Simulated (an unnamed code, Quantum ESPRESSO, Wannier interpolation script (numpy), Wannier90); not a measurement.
# Berry curvature and Hall response of MnPt3, part 2 of 2

Wanted: a Wannier model of MnPt3 with spin–orbit coupling, checked against the run, and its Hall response.

Quantum ESPRESSO and Wannier90; PBE, plane waves, spinors with spin–orbit coupling; Wannier interpolation.

So far. Step 9 (Interpolation on dense meshes): On the meshes from coarse to fine the spin Hall component z:xy at 300 K reads 797, 808 and 803 (hbar/e) S/cm. The last step changes it by under 1 %, so at the Fermi energy the sum has settled for this model.

**9. Interpolation on dense meshes (continued)**

Touching points found near the Fermi energy:

```
     k1        k2        k3  lower band of the model  E - EF (eV)  Chern number (0: line or unresolved)
 0.0285    0.0285    0.2214                       35       -0.107                                     1
-0.0078   -0.0165  -2.00e-4                       30        0.193                                     0
 0.3015   -0.1585   1.00e-4                       37        0.091                                     0
 0.1721    0.3081   3.00e-4                       37        0.022                                     0
-0.4991   -0.4996   -0.4642                       38        0.048                                    -1
 -0.359   -0.3576    -0.484                       37        0.042                                     1
 0.4164   -0.4986   -0.4987                       37        0.022                                     0
-0.4999    0.4164   -0.4971                       37        0.024                                     0
4.00e-4   -0.0097   -0.1859                       34       -0.018                                     0
-0.0737   -0.0668     0.051                       32       -0.027                                     0
-0.1188    0.0018   -0.0528                       32        -0.08                                     1
-0.3572    -0.356     0.484                       37         0.04                                    -1
 0.2055    0.0136         0                       36       -0.002                                     0
 0.0223    0.2292  -6.00e-4                       36         -0.1                                     0
 0.3548    0.3532    0.4826                       37        0.038                                    -1
-0.3556    0.3555    0.4829                       37        0.039                                    -1
 0.3541   -0.3552    0.4838                       37        0.036                                    -1
 0.2021    0.0012    0.0491                       35       -0.036                                     1
-0.0025    0.2019    0.0485                       35       -0.036                                     1
 0.4995    0.4992   -0.3985                       37        0.088                                    -1
-0.3546    0.3556   -0.4833                       37        0.038                                     1
 0.3581   -0.3587    -0.484                       37         0.04                                     1
 0.3572    0.3557   -0.4837                       37         0.04                                     1
-0.3834   -0.4996    0.3625                       37        0.083                                    -1
-0.4999   -0.3864    0.3685                       37        0.086                                     0
-0.4998    0.4995   -0.4162                       38        0.108                                     1
-0.2022  -2.00e-4    0.0484                       35       -0.037                                     1
 0.4997   -0.0994   -0.2016                       38       -0.151                                    -1
 0.4996   -0.0996    0.2007                       38       -0.148                                     0
-0.0997    0.4994   -0.2023                       38       -0.152                                     0
-0.0024   -0.2029    0.0499                       35       -0.039                                     1
-0.0998   -0.4991    0.2019                       38       -0.151                                     0
-0.4989    0.0986    0.2014                       38       -0.151                                     0
    0.1     0.498     0.202                       38       -0.151                                     0
```

**10. Spin Hall conductivity by postw90**

postw90 gives one component by its own formula, as a check of size and sign.

Contents of w.win:

```
(the same file with)
berry = true
berry_task = shc
shc_method = qiao
berry_kmesh = 16 16 16
shc_alpha = 1
shc_beta = 2
shc_gamma = 3
kubo_adpt_smr = false
kubo_smr_fixed_en_width = 0.02
fermi_energy_min = 20.7121
fermi_energy_max = 22.7121
fermi_energy_step = 0.1
```

The run is started by

```sh
> OMP_NUM_THREADS=1 mpirun -n 8 postw90.x w > shc.out
```

Hardware: 8 MPI ranks of Arm Neoverse N1, shared host.

T = 0 K, mesh [16, 16, 16]. Spin Hall conductivity, z:xy against shift of the Fermi energy, zero at the Fermi energy typed for the model:

```
shift of the Fermi energy (eV)  spin Hall conductivity, z:xy ((hbar/e) S/cm)
                        -1.000                                          -136
                        -0.900                                           148
                        -0.800                                           428
                        -0.700                                          64.3
                        -0.600                                           708
                        -0.500                                          1312
                        -0.400                                          1311
                        -0.300                                          1580
                        -0.200                                           512
                        -0.100                                          1042
                         0.000                                           982
                         0.100                                           441
                         0.200                                           607
                         0.300                                           498
                         0.400                                           482
                         0.500                                           500
                         0.600                                           276
                         0.700                                           320
                         0.800                                           174
                         0.900                                           113
                         1.000                                           239
```

The scan is centred on the Fermi energy typed for the model. At zero temperature and on this coarse mesh it is a rough check: at zero shift it gives 982, and the dense sum at 300 K gave 803 for this component, at a Fermi energy moved by -33 meV.

**11. A check by hand**

The volume an atom is 14.83 Å³, and its cube root, d = 2.46 Å, serves as a length scale. One conductance quantum over that length gives (e²/h)/d = 3.874×10⁻⁵ S / 2.46×10⁻⁸ cm = 1575 S/cm. The computed -1321 S/cm is -0.84 of that. For a sample with a resistivity of 50 μΩ cm (σ = 2×10⁴ S/cm, a value assumed for the example) the Hall angle would be -1321/20000 = -6.6 %.

**12. Results**

| Quantity | Value |
| --- | --- |
| state | ferromagnetic |
| anomalous Hall conductivity at 300 K (yz, zx, xy) | 0, 0, -1321 S/cm |
| anomalous Nernst conductivity at 300 K | 0, 0, -2.7 A/(m K), in doubt |
| spin Hall conductivity z:xy (spin:current,field) at 300 K | 803 (hbar/e) S/cm |
| Wannier functions | 72, miss along the path 6.6 meV r.m.s. near the Fermi energy |

What this shows: At 300 K the intrinsic Hall conductivity along the spin axis is -1321 S/cm. The spin Hall conductivity z:xy is 803 (hbar/e) S/cm, a sizeable value. Within ±1.0 eV this spin Hall component is largest in size, about 1334, with the Fermi energy shifted by -0.30 eV; away from zero shift the mesh wasn't checked. In doubt: the Nernst value (not converged in the mesh). A shift of the Fermi energy by ±0.1 eV moves the largest component between -1765 and -905 S/cm, so doping, disorder or another functional can change it much. The curvature is concentrated in small spots (up to 446 Å² on the map), which is why the sums need dense meshes. The search found 19 touching points with a Chern number within 0.2 eV of the Fermi energy; their charges sum to +3, so the list is not whole. In the results only the spin Hall component with the spin along the moments is given; where spin–orbit splittings are small, it also hangs on the damping of close pairs (0.02 eV here). Only the intrinsic part is computed; wherever there are carriers, scattering adds side-jump and skew parts of either sign. The typed magnetic state was kept; it was not shown to be the lowest, and a real sample may order otherwise.

[Logs and program files are shortened in this print: banners, set-up blocks, solver, clock and traceback lines can be left out without a mark of their own.]

[Logs are printed without paths, hosts, clocks, repeated set-up lines and the standing remarks that a program may print on its own settings, such as how far it seeks lower states.]

[Hosts, paths, dates, database ids (printed as entryN), source tags and the programs' standing remarks are cut or masked in the printed files.]

[Where a cell is said to come from a database of computed structures, the database is the Materials Project.]

[Lattice constants of own cells that a recipe calls measured were typed without a cited source.]

[This study's Quantum ESPRESSO runs used version 7.5.]
